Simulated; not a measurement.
# Charge state +1 of H_Cl in AgCl (Fm-3m)

How does the lattice of AgCl (Fm-3m) respond to H_Cl at charge +1, and which states lie at the filling edge? The model is a cell of 54 host atoms with 1 Cl taken out and 1 H put in.

Program: an electronic-structure code. Level of theory: plane-wave PAW DFT, r2SCAN; relaxation and single points of a defect supercell at fixed charge in a uniform background. Results are calculated unless marked as measured.

## (1) The starting structure

The cell holds 54 atoms: 27 Ag, 26 Cl and 1 H. Its edges and angles: a = 11.763 Å, b = 11.763 Å, c = 11.763 Å, α = 60.0°, β = 60.0°, γ = 60.0°. It derives from AgCl (space group Fm-3m). Nearest the centre at fractional (0.500, 0.500, 0.500): H28 at 0.00 Å, Ag51 at 2.77 Å, Ag47 at 2.77 Å, Ag35 at 2.77 Å, Ag45 at 2.77 Å, Ag29 at 2.77 Å, Ag33 at 2.77 Å, Cl10 at 3.92 Å. The cell carries charge +1.

As a file:

```xyz
54
Lattice="0.0000 8.3180 8.3180 8.3180 0.0000 8.3180 8.3180 8.3180 0.0000" Properties=species:S:1:pos:R:3 pbc="T T T"
Ag    0.0000    0.0000    0.0000
Cl    2.7727    2.7727    2.7727
Ag    2.7727    2.7727    0.0000
Cl    5.5453    5.5453    2.7727
Ag    5.5453    5.5453    0.0000
Cl    8.3180    8.3180    2.7727
Ag    2.7727    0.0000    2.7727
Cl    5.5453    2.7727    5.5453
Ag    5.5453    2.7727    2.7727
Cl    8.3180    5.5453    5.5453
Ag    8.3180    5.5453    2.7727
Cl   11.0907    8.3180    5.5453
Ag    5.5453    0.0000    5.5453
Cl    8.3180    2.7727    8.3180
Ag    8.3180    2.7727    5.5453
Cl   11.0907    5.5453    8.3180
Ag   11.0907    5.5453    5.5453
Cl   13.8633    8.3180    8.3180
Ag    0.0000    2.7727    2.7727
Cl    2.7727    5.5453    5.5453
Ag    2.7727    5.5453    2.7727
Cl    5.5453    8.3180    5.5453
Ag    5.5453    8.3180    2.7727
Cl    8.3180   11.0907    5.5453
Ag    2.7727    2.7727    5.5453
Cl    5.5453    5.5453    8.3180
Ag    5.5453    5.5453    5.5453
H     8.3180    8.3180    8.3180
Ag    8.3180    8.3180    5.5453
Cl   11.0907   11.0907    8.3180
Ag    5.5453    2.7727    8.3180
Cl    8.3180    5.5453   11.0907
Ag    8.3180    5.5453    8.3180
Cl   11.0907    8.3180   11.0907
Ag   11.0907    8.3180    8.3180
Cl   13.8633   11.0907   11.0907
Ag    0.0000    5.5453    5.5453
Cl    2.7727    8.3180    8.3180
Ag    2.7727    8.3180    5.5453
Cl    5.5453   11.0907    8.3180
Ag    5.5453   11.0907    5.5453
Cl    8.3180   13.8633    8.3180
Ag    2.7727    5.5453    8.3180
Cl    5.5453    8.3180   11.0907
Ag    5.5453    8.3180    8.3180
Cl    8.3180   11.0907   11.0907
Ag    8.3180   11.0907    8.3180
Cl   11.0907   13.8633   11.0907
Ag    5.5453    5.5453   11.0907
Cl    8.3180    8.3180   13.8633
Ag    8.3180    8.3180   11.0907
Cl   11.0907   11.0907   13.8633
Ag   11.0907   11.0907   11.0907
Cl   13.8633   13.8633   13.8633
```

Known beforehand: the electronic dielectric constant, 5.33, and the static one, 16.41, computed on the host (DFPT, PBEsol, on the r2SCAN cell), and a cell off the functional's own equilibrium shifts the ionic part.

The cell's shortest repeat is 11.8 Å.

The run is spin-polarised, with the moment locked to 1 μB.

## (2) Geometry, r2SCAN

Each atom starts 0.05 Å or so off its site in a random direction: a symmetric start keeps its symmetry, and would miss off-centre moves and Jahn–Teller distortions. Forces are taken at one point at (¼, ¼, ¼). The cell holds 1 electron fewer than the neutral one, with a uniform background that keeps it neutral on the whole. The electron count is odd, so at least one spin is unpaired; this run locks the moment at 1 μB.

The input, qp1_M1.relax/input.yaml:

```yaml
crystal:
  lattice:
    - [0.0, 2.772663, 2.772663]
    - [2.772663, 0.0, 2.772663]
    - [2.772663, 2.772663, 0.0]
  atoms:
    - { symbol: Ag, position: [0.0, 0.0, 0.0] }
    - { symbol: Cl, position: [0.5, 0.5, 0.5] }
  supercell: [3, 3, 3]
  defects: [{ substitution: { at: 27, symbol: H } }]
total_charge: 1
basis:
  ecutwfc: 500
  xc_grid: 2
hamiltonian:
  xc: r2scan
  pseudopotentials: { kind: paw, paw: { folder: soft_1 } }
kpoints:
  mp_grid: { grid: [1, 1, 1], shift: [0.25, 0.25, 0.25] }
magnetization:
  spin_polarized: true
  initial_magnetization: 1
  spin_locking: { lock_magnetization: hard }
scf:
  occupations: { method: fixed }
  max_iter: 60
output:
  forces: true
  charged_corrections: { epsilon: 5.33, static_epsilon: 16.41 }
relax:
  f_tol: 0.02
  max_steps: 80
  random_displacement: { amplitude: 0.05, seed: 8270 }
checkpoint:
  write: "../qp1_M1.relax.run"
  compress: false
  write_wavefunctions: true
  write_every: 100000
```

The run is started by

```console
$ dft run input.yaml --threads 4 --pin off --max-ram 15073MiB --backend cpu --events-out ev --progress --plain --runs-dir out
```

Numbers of over 12 decimals in the logs are rounded to 6 here.

The program printed:

```text
[... repeated set-up lines and file paths are left out, and long positions are rounded to six places ...]
Warning: This run holds its total moment fixed (magnetization.spin_locking.lock_magnetization: hard) and mixes its density by anderson or broyden (scf.mixing.algorithm, typed or taken by auto). [...]
Engine: dft, x86_64-unknown-linux-gnu
Pseudopotentials: kind: paw
Pseudopotential: Ag, paw, valence charge 19, recommended cutoff 500 eV (meta_gga), soft_1/Ag.paw
Pseudopotential: Cl, paw, valence charge 7, recommended cutoff 500 eV (meta_gga), soft_1/Cl.paw
Pseudopotential: H, paw, valence charge 1, recommended cutoff 500 eV (meta_gga), soft_1/H.paw
Functional definition: r2SCAN
  parameter k0 = 0.174
  parameter k1 = 0.065
  parameter a1 = 4.9479
  exchange = r2scan_x(k0 = k0, k1 = k1, a1 = a1)
  correlation = r2scan_c
Crystal: 54 atoms, lattice volume = 1151.026 Å³
Basis set: ecut = 500 eV, 29123 PW (Γ), exchange–correlation on 180×180×180 points (8 copies of the dense FFT grid, shifted against one another)
Bands: 418, of which v1, the nominal top of the filled ones, is band 348 counted from 1 (347 counted from 0)
Symmetry: 1 space group operations
k-points: 1
Non-local potential: Ag, projectors of the file, l = 0: 3, l = 1: 2, l = 2: 2, l = 3: 1
Non-local potential: Cl, projectors of the file, l = 0: 2, l = 1: 2, l = 2: 1
Non-local potential: H, projectors of the file, l = 0: 2, l = 1: 1
PAW form: soft (Blöchl's): semilocal exchange-correlation on the pseudo side does not see the compensation charge
PAW frozen core: Ag, regenerated for the run's functional (the file was generated under x = pbe(κ = 0.804, μ = 0.219515), c = pbe(β = 0.066725))
PAW frozen core: Cl, regenerated for the run's functional (the file was generated under x = pbe(κ = 0.804, μ = 0.219515), c = pbe(β = 0.066725))
PAW one-centre angular grid: Ag, 590 points (default); XC on 160 Gauss nodes
PAW one-centre angular grid: Cl, 302 points (default); XC on 160 Gauss nodes
PAW one-centre angular grid: H, 302 points (default); XC on 160 Gauss nodes
Starting moments: Σ|m| = 1 μB on 54 of 54 sites
Initial wavefunctions: pseudopotential atomic-orbital guess
Functional: x = r2scan, c = r2scan; τ floored in thin density (d = 2e-4 eV/Å³)
SCF iter   1: F=—  HF=-233554.400737 eV  |F-HF|=—  |Δ(HF+E_count)|=         —  Δρ=3.43e-2 (↑3.34e-2 ↓3.43e-2)  dr2=6.75e1  dr2_τ=2.11e-1  dr2_m=1.55e-2  M=1.000 μB ∫|m|=1.059 μB  β_m=1.20  ethr=3.10e-3  ⟨swp⟩=5.0  Hψ=2290  notcnv=0  defer=132
preconditioner: auto → Resta (q_TF=auto, 2.508 Å⁻¹)  ε∞=5.6  [insulator: Δε(μ)=0.004 eV  Ē_g=11.118 eV  n_scr=330 (ndim 8)  ℏωp=24.0 eV  f_vac=0.014  ε∞_Penn≈5.6]
spin=Collinear: Resta preconditioning applied to the charge; magnetization (m = ρ↑ − ρ↓) channel mixes plain (no charge-response kernel on spin).
SCF iter   2: F=—  HF=-233539.051352 eV  |F-HF|=—  |Δ(HF+E_count)|=    1.53e1  Δρ=1.78e-2 (↑1.78e-2 ↓1.73e-2)  dr2=2.14e1  dr2_τ=1.59e-1  dr2_m=1.26e-3  M=1.000 μB ∫|m|=1.168 μB  β_m=1.20  ethr=3.10e-3  ⟨swp⟩=3.0  Hψ=1239  notcnv=0  defer=137  κ⁻¹=1.0e0(r=1)
SCF iter   3: F=—  HF=-233533.229198 eV  |F-HF|=—  |Δ(HF+E_count)|=    5.82e0  Δρ=7.14e-3 (↑6.44e-3 ↓7.14e-3)  dr2=1.41e0  dr2_τ=1.37e-2  dr2_m=3.29e-2  M=1.000 μB ∫|m|=1.193 μB  β_m=1.20  ethr=3.07e-3  ⟨swp⟩=3.0  Hψ=1246  notcnv=0  defer=137  κ⁻¹=2.0e-2(r=2)
SCF iter   4: F=—  HF=-233533.290933 eV  |F-HF|=—  |Δ(HF+E_count)|=   6.17e-2  Δρ=4.23e-3 (↑4.23e-3 ↓4.22e-3)  dr2=4.87e-1  dr2_τ=4.42e-3  dr2_m=1.01e-2  M=1.000 μB ∫|m|=1.161 μB  β_m=1.20  ethr=2.03e-4  ⟨swp⟩=2.5  Hψ=1253  notcnv=0  defer=137  κ⁻¹=1.2e-2(r=3)
SCF iter   5: F=—  HF=-233533.508117 eV  |F-HF|=—  |Δ(HF+E_count)|=   2.17e-1  Δρ=5.52e-3 (↑2.02e-3 ↓5.52e-3)  dr2=9.39e-1  dr2_τ=3.43e-3  dr2_m=6.09e-2  M=1.000 μB ∫|m|=1.142 μB  β_m=1.20  ethr=7.00e-5  ⟨swp⟩=3.0  Hψ=1354  notcnv=0  defer=137  κ⁻¹=3.2e-3(r=4)
SCF iter   6: F=—  HF=-233533.508518 eV  |F-HF|=—  |Δ(HF+E_count)|=   4.01e-4  Δρ=5.34e-3 (↑2.06e-3 ↓5.34e-3)  dr2=8.91e-1  dr2_τ=3.24e-3  dr2_m=5.48e-2  M=1.000 μB ∫|m|=1.136 μB  β_m=1.20  ethr=7.00e-5  ⟨swp⟩=1.0  Hψ=710  notcnv=0  defer=137  κ⁻¹=4.5e-6(r=5)
SCF iter   7: F=—  HF=-233533.499648 eV  |F-HF|=—  |Δ(HF+E_count)|=   8.87e-3  Δρ=3.40e-3 (↑1.99e-3 ↓3.40e-3)  dr2=3.96e-1  dr2_τ=1.44e-3  dr2_m=1.78e-2  M=1.000 μB ∫|m|=1.137 μB  β_m=1.20  ethr=7.00e-5  ⟨swp⟩=3.5  Hψ=1143  notcnv=0  defer=137  κ⁻¹=3.5e-6(r=6)
SCF iter   8: F=—  HF=-233533.503476 eV  |F-HF|=—  |Δ(HF+E_count)|=   3.83e-3  Δρ=7.72e-4 (↑7.72e-4 ↓7.04e-4)  dr2=3.13e-2  dr2_τ=1.75e-4  dr2_m=7.47e-4  M=1.000 μB ∫|m|=1.181 μB  β_m=1.20  ethr=5.69e-5  ⟨swp⟩=3.5  Hψ=1498  notcnv=0  defer=137  κ⁻¹=3.3e-6(r=7)
SCF iter   9: F=—  HF=-233533.507476 eV  |F-HF|=—  |Δ(HF+E_count)|=   4.00e-3  Δρ=5.43e-4 (↑3.92e-4 ↓5.43e-4)  dr2=7.64e-3  dr2_τ=1.27e-4  dr2_m=1.05e-3  M=1.000 μB ∫|m|=1.144 μB  β_m=1.20  ethr=4.50e-6  ⟨swp⟩=3.0  Hψ=1281  notcnv=0  defer=137  κ⁻¹=2.9e-6(r=8)
SCF iter  10: F=—  HF=-233533.511926 eV  |F-HF|=—  |Δ(HF+E_count)|=   4.45e-3  Δρ=2.67e-4 (↑2.67e-4 ↓2.47e-4)  dr2=2.85e-3  dr2_τ=4.40e-5  dr2_m=2.29e-5  M=1.000 μB ∫|m|=1.155 μB  β_m=1.20  ethr=1.10e-6  ⟨swp⟩=2.5  Hψ=1442  notcnv=0  defer=137  κ⁻¹=4.7e-6(r=8)
SCF iter  11: F=—  HF=-233533.512685 eV  |F-HF|=—  |Δ(HF+E_count)|=   7.59e-4  Δρ=1.82e-4 (↑1.50e-4 ↓1.82e-4)  dr2=9.16e-4  dr2_τ=1.32e-5  dr2_m=8.59e-5  M=1.000 μB ∫|m|=1.153 μB  β_m=1.20  ethr=4.10e-7  ⟨swp⟩=2.0  Hψ=1203  notcnv=0  defer=137  κ⁻¹=4.6e-5(r=8)
SCF iter  12: F=—  HF=-233533.513149 eV  |F-HF|=—  |Δ(HF+E_count)|=   4.63e-4  Δρ=1.16e-4 (↑6.03e-5 ↓1.16e-4)  dr2=4.49e-4  dr2_τ=2.75e-6  dr2_m=3.27e-5  M=1.000 μB ∫|m|=1.154 μB  β_m=1.20  ethr=1.32e-7  ⟨swp⟩=2.0  Hψ=1117  notcnv=0  defer=137  κ⁻¹=2.6e-5(r=8)
SCF iter  13: F=—  HF=-233533.513253 eV  |F-HF|=—  |Δ(HF+E_count)|=   1.04e-4  Δρ=6.01e-5 (↑2.83e-5 ↓6.01e-5)  dr2=1.40e-4  dr2_τ=6.47e-7  dr2_m=7.73e-6  M=1.000 μB ∫|m|=1.155 μB  β_m=1.20  ethr=6.46e-8  ⟨swp⟩=2.0  Hψ=1136  notcnv=0  defer=137  κ⁻¹=3.2e-5(r=8)
SCF iter  14: F=—  HF=-233533.513271 eV  |F-HF|=—  |Δ(HF+E_count)|=   1.87e-5  Δρ=1.67e-5 (↑1.27e-5 ↓1.67e-5)  dr2=1.16e-5  dr2_τ=1.05e-7  dr2_m=2.66e-7  M=1.000 μB ∫|m|=1.157 μB  β_m=1.20  ethr=2.01e-8  ⟨swp⟩=3.0  Hψ=1140  notcnv=0  defer=137  κ⁻¹=6.1e-6(r=8)
SCF iter  15: F=—  HF=-233533.513273 eV  |F-HF|=—  |Δ(HF+E_count)|=   2.02e-6  Δρ=9.64e-6 (↑7.81e-6 ↓9.64e-6)  dr2=3.79e-6  dr2_τ=4.48e-8  dr2_m=7.51e-8  M=1.000 μB ∫|m|=1.157 μB  β_m=1.20  ethr=1.44e-9  ⟨swp⟩=3.5  Hψ=1993  notcnv=0  κ⁻¹=2.9e-6(r=8)
[...]
SCF iter   5: F=—  HF=-233535.335501 eV  |F-HF|=—  |Δ(HF+E_count)|=  3.78e-10  Δρ=1.39e-6 (↑3.30e-7 ↓1.39e-6)  dr2=3.87e-8  dr2_τ=3.13e-10  dr2_m=3.81e-9  M=1.000 μB ∫|m|=1.125 μB  β_m=1.20  ethr=1.00e-12  ⟨swp⟩=2.0  Hψ=1531  notcnv=0
Mixer restart at iter 5: flushing history
SCF iter   6: F=—  HF=-233535.335501 eV  |F-HF|=—  |Δ(HF+E_count)|=  1.46e-10  Δρ=3.05e-6 (↑5.71e-7 ↓3.05e-6)  dr2=1.79e-7  dr2_τ=1.30e-9  dr2_m=1.66e-8  M=1.000 μB ∫|m|=1.125 μB  β_m=1.20  ethr=1.00e-12  ⟨swp⟩=3.0  Hψ=2014  notcnv=0  κ⁻¹=1.0e0(r=1)
SCF iter   7: F=—  HF=-233535.335501 eV  |F-HF|=—  |Δ(HF+E_count)|=  7.86e-10  Δρ=2.05e-6 (↑1.57e-7 ↓2.05e-6)  dr2=8.80e-8  dr2_τ=8.53e-10  dr2_m=1.04e-8  M=1.000 μB ∫|m|=1.125 μB  β_m=1.20  ethr=1.00e-12  ⟨swp⟩=1.0  Hψ=2269  notcnv=0  κ⁻¹=1.2e-1(r=2)
SCF iter   8: F=—  HF=-233535.335501 eV  |F-HF|=—  |Δ(HF+E_count)|=  1.75e-10  Δρ=1.84e-6 (↑1.41e-7 ↓1.84e-6)  dr2=6.92e-8  dr2_τ=7.01e-10  dr2_m=8.58e-9  M=1.000 μB ∫|m|=1.125 μB  β_m=1.20  ethr=1.00e-12  ⟨swp⟩=1.0  Hψ=844  notcnv=0  κ⁻¹=4.7e-4(r=3)
SCF iter   9: F=—  HF=-233535.335501 eV  |F-HF|=—  |Δ(HF+E_count)|=   2.79e-9  Δρ=3.63e-6 (↑1.13e-7 ↓3.63e-6)  dr2=2.67e-7  dr2_τ=2.82e-9  dr2_m=3.39e-8  M=1.000 μB ∫|m|=1.125 μB  β_m=1.20  ethr=1.00e-12  ⟨swp⟩=2.0  Hψ=1527  notcnv=0  κ⁻¹=1.7e-4(r=4)
SCF iter  10: F=—  HF=-233535.335501 eV  |F-HF|=—  |Δ(HF+E_count)|=   2.47e-9  Δρ=1.89e-6 (↑9.82e-8 ↓1.89e-6)  dr2=7.32e-8  dr2_τ=7.73e-10  dr2_m=9.13e-9  M=1.000 μB ∫|m|=1.125 μB  β_m=1.20  ethr=1.00e-12  ⟨swp⟩=1.0  Hψ=1552  notcnv=0  κ⁻¹=6.7e-5(r=5)
SCF iter  11: F=—  HF=-233535.335501 eV  |F-HF|=—  |Δ(HF+E_count)|=  8.73e-11  Δρ=1.49e-6 (↑6.91e-8 ↓1.49e-6)  dr2=2.75e-8  dr2_τ=4.17e-10  dr2_m=5.92e-9  M=1.000 μB ∫|m|=1.125 μB  β_m=1.20  ethr=1.00e-12  ⟨swp⟩=2.0  Hψ=1197  notcnv=0  κ⁻¹=4.9e-5(r=6)
SCF iter  12: F=—  HF=-233535.335501 eV  |F-HF|=—  |Δ(HF+E_count)|=  4.07e-10  Δρ=9.75e-7 (↑6.93e-8 ↓9.75e-7)  dr2=1.15e-8  dr2_τ=1.77e-10  dr2_m=2.43e-9  M=1.000 μB ∫|m|=1.125 μB  β_m=1.20  ethr=1.00e-12  ⟨swp⟩=1.5  Hψ=952  notcnv=0  κ⁻¹=4.6e-5(r=7)
SCF iter  13: F=—  HF=-233535.335501 eV  |F-HF|=—  |Δ(HF+E_count)|=  5.82e-11  Δρ=1.08e-6 (↑7.91e-8 ↓1.08e-6)  dr2=2.39e-8  dr2_τ=2.47e-10  dr2_m=2.84e-9  M=1.000 μB ∫|m|=1.125 μB  β_m=1.20  ethr=1.00e-12  ⟨swp⟩=2.0  Hψ=1527  notcnv=0  κ⁻¹=4.0e-5(r=8)
SCF iter  14: F=-233535.335501 eV  HF=-233535.335501 eV  |F-HF|=1.60e-9  |Δ(HF+E_count)|=  1.16e-10  Δρ=3.10e-7 (↑3.19e-8 ↓3.10e-7)  dr2=2.01e-9  dr2_τ=2.08e-11  dr2_m=2.28e-10  M=1.000 μB ∫|m|=1.125 μB  ethr=1.00e-12  ⟨swp⟩=1.5  Hψ=922  notcnv=0
at 2 of the mixer's solves, the last at iteration 4, it left a direction of its history that read negative out of its fit and stepped the other way along it
SCF 25 converged in 14 iterations: F = -233535.335501 eV  dr2 = 2.01e-9
NSCF: frozen V_eff on 1 k-points
the band table was solved once a step of the walk had ended and its energy, with any forces and stress, was formed, with the checks that follow a solve (2324 applications of the Hamiltonian). They found nothing against the state; [...]
SCF converged after 14 iterations
Stability not checked: this state was not tested for a lower state beside it, because the mixer in use, unlike msr1, does not test its closes by its own steps (another_mixer; see scf.mixing.algorithm and scf.lower_state_search)
Magnetization: 1.0000 μB (348.0000 up, 347.0000 down)
Absolute magnetization: 1.1214 μB (∫|ρ↑−ρ↓|, with the PAW one-centre terms)
Spin contamination: 0.0004 ħ² per cell (⟨S²⟩ above its minimum at these occupations)
Per-site moments (μB) at R_I (Å): [(0.00203756, 1.040075), (0.032039, 1.133012), (0.028057, 1.109630), [... 51 left out ...]
Free energy (F): -233535.335501 eV
Harris-Foulkes:  -233535.335501 eV  (|F-HF|=1.60e-9)
Internal energy: -233535.335501 eV  (E = F + TS)
E sigma→0 (E₀):  -233535.335501 eV
Fermi energy:    7.454442 (↑ 7.407599, ↓ 7.454442) eV
--- Per-component energies (eV) ---
  E_band       = -10567.369261
  E_kinetic    = 16643.935437
  E_local      = -85818.748581  (includes V_loc(G=0)·N_el)
  E_nonlocal   = 1767.849321
  E_hartree    = 39855.448161
  E_xc         = -6721.331376
  E_vxc        = -9241.255372  (∫ρ·V_xc dr)
  E_paw        = -124818.231962  (= ΣΔE_a)
  E_vpaw       = -14228.823940  (= ΣTr[D̂ρ^β])
  E_aug_tail   = 0.004661  (compensation charges beyond the density's cutoff)
  E_vtau       = 598.772823  (kinetic-family band-sum trace: ∫τ·v_τ [+ j·A + Jᵃ·Aᵃ] dr)
  E_ewald      = -74426.963331
  E_core_change = -17.297833  (= ΣΔE_core)
  E_smearing   = -0.000000  (= −TS)
  E_closure    = -0.000000  (closes the sum)
  E_deformation_potential = 13.952924  (in the stress; not in F)
  Σ components = -233535.335501   (vs F -233535.335501, Δ=0.00e0)
--- Forces (eV/Å), atoms counted from 1 ---
  atom   1  Ag    -0.00113562     0.00365830     0.00078472
  atom   2  Cl    -0.00071778     0.00011850    -0.00010982
  [... 7 atoms left out ...]
  atom  10  Cl     0.00002104    -0.00114140    -0.00048295
  [... 1 atom left out ...]
  atom  12  Cl    -0.00016672    -0.00059672    -0.00022345
  [... 3 atoms left out ...]
  atom  16  Cl    -0.00081413    -0.00077018     0.00105956
  [... 11 atoms left out ...]
  atom  28  H      0.00047654    -0.00053878    -0.00243512
  atom  29  Ag    -0.00173059    -0.00017062     0.00211013
  [... 3 atoms left out ...]
  atom  33  Ag    -0.00108528     0.00049816    -0.00083382
  [... 1 atom left out ...]
  atom  35  Ag    -0.00156627    -0.00056705     0.00135239
  [... 9 atoms left out ...]
  atom  45  Ag     0.00177580    -0.00225365     0.00214432
  [... 1 atom left out ...]
  atom  47  Ag     0.00366884    -0.00280037     0.00167649
  [... 3 atoms left out ...]
  atom  51  Ag     0.00050947     0.00087136    -0.00168559
  [... 3 atoms left out ...]
  max |Σ_I F_I| component: 4.62e-3 eV/Å
--- Charged-cell corrections in eV (Makov–Payne, q = +1.000 e, ε = 16.410) ---
  F (periodic)     = -233535.335501  (uncorrected; the corrections below are reported, never added to it)
  E_corr1          = +0.120918  (monopole, q²α_M/2εL)
  F Makov-Payne    = -233535.214583  (F + E_corr1; no measured alignment; for a localised charge, not one spread in a band: unchecked)
  no potential alignment in this run, which stands beside a crystal: run the host's input off dft write-host-input, and read the two finished runs by dft place-levels (neither reads a slab, a wire or a sheet, whose cell leaves a vacuum)
--- Band table (eV) ---
  k-point 0 ↑: bands = ["-85.7711", "-85.7702", "-85.2601", "-85.2578", [... 410 left out ...] "16.2730", "16.3040", "16.3176", "16.3644"]
  k-point 0 ↓: bands = ["-85.7709", "-85.7700", "-85.2543", "-85.2520", [... 410 left out ...] "16.2825", "16.3116", "16.3285", "16.3722"]
--- Relaxed structure (24 steps of the walk, 21 accepted, 0 SCFs on fresh bases) ---
  F+E_penalty+E_count = -233535.33550119 eV   max|allowed force component| = 3.779e-3 eV/Å
  atoms:
    - { symbol: Ag, position: [9.274341839077965e-6, 0.016651, -0.017572] }
    - { symbol: Cl, position: [0.167549, 0.166823, 0.170480] }
    [... 7 atoms left out ...]
    - { symbol: Cl, position: [0.166819, 0.500055, 0.499420] }
    [... 1 atom left out ...]
    - { symbol: Cl, position: [0.167099, 0.504713, 0.839106] }
    [... 3 atoms left out ...]
    - { symbol: Cl, position: [0.177752, 0.818632, 0.508657] }
    [... 11 atoms left out ...]
    - { symbol: H, position: [0.500647, 0.433018, 0.566040] }
    - { symbol: Ag, position: [0.357988, 0.353575, 0.646227] }
    [... 3 atoms left out ...]
    - { symbol: Ag, position: [0.339535, 0.656701, 0.342083] }
    [... 1 atom left out ...]
    - { symbol: Ag, position: [0.404375, 0.610529, 0.578673] }
    [... 9 atoms left out ...]
    - { symbol: Ag, position: [0.596370, 0.420391, 0.388547] }
    [... 1 atom left out ...]
    - { symbol: Ag, position: [0.643020, 0.352579, 0.645617] }
    [... 3 atoms left out ...]
    - { symbol: Ag, position: [0.661142, 0.656905, 0.342567] }
    [... 3 atoms left out ...]
```

The job ended after 36 min (4 threads of Intel Xeon 6975P-C (Granite Rapids), shared host; peak memory 7.1 GiB; 2.3 h of CPU time).

Step by step (22 of 24):

```tsv
step	energy less that of the first step (eV)	largest force component (eV/Å)
1	0.0000	0.3987
2	-0.4154	0.3473
3	-0.7314	0.5287
4	-1.0965	0.5615
5	-1.3735	0.5186
6	-1.5610	0.8949
8	-1.7279	0.0717
9	-1.7485	0.0512
10	-1.7577	0.0671
11	-1.7656	0.0431
12	-1.7768	0.0391
13	-1.7744	0.0737
14	-1.7811	0.0238
15	-1.7872	0.0312
16	-1.7955	0.0629
17	-1.8127	0.0726
19	-1.8127	0.0726
20	-1.8126	0.0817
21	-1.8190	0.0230
22	-1.8203	0.0372
23	-1.8213	0.0208
24	-1.8222	0.0038
```

Relaxation steps 13, 18, 20 were tried and not accepted.

The atoms that moved most (Å, from the sites as typed, ahead of the random displacement, the mean shift of all atoms taken out):

```tsv
atom	dx	dy	dz	length
Ag35	-1.191	-0.143	0.126	1.206
Ag45	1.191	-0.127	0.141	1.206
H28	0.000	0.553	-0.550	0.780
Cl6	0.018	-0.017	0.384	0.385
Cl42	-0.019	-0.383	0.016	0.384
Ag29	0.006	0.033	0.375	0.377
Ag47	-0.008	-0.373	-0.035	0.375
Cl38	-0.253	-0.073	0.106	0.284
```

The largest force component ends at 0.0038 eV/Å, within the tolerance of 0.02 eV/Å. The energy fell by 1.82 eV, counted from the randomly displaced start.

Neighbours of H28 at the end:

```tsv
atom	distance (Å)
Ag45	1.855
Ag35	1.855
Ag47	1.917
Ag29	1.919
Ag51	3.240
Ag33	3.245
Cl24	3.321
Cl12	3.636
Cl40	3.637
Cl22	3.644
Cl30	3.645
```

[end of part 1 of 2]

[Logs are printed without paths, hosts, clocks, repeated set-up lines and the standing remarks that a program may print on its own settings, such as how far it seeks lower states.]

[Hosts, paths, dates, database ids (printed as entryN), source tags and the programs' standing remarks are cut or masked in the printed files.]

[A defect's name tells the site on which it was built; relaxed atoms can leave that site.]

[For some hosts the program warned that the k-mesh of the response run may be too coarse for force constants and the static dielectric constant; such warnings are not shown here.]
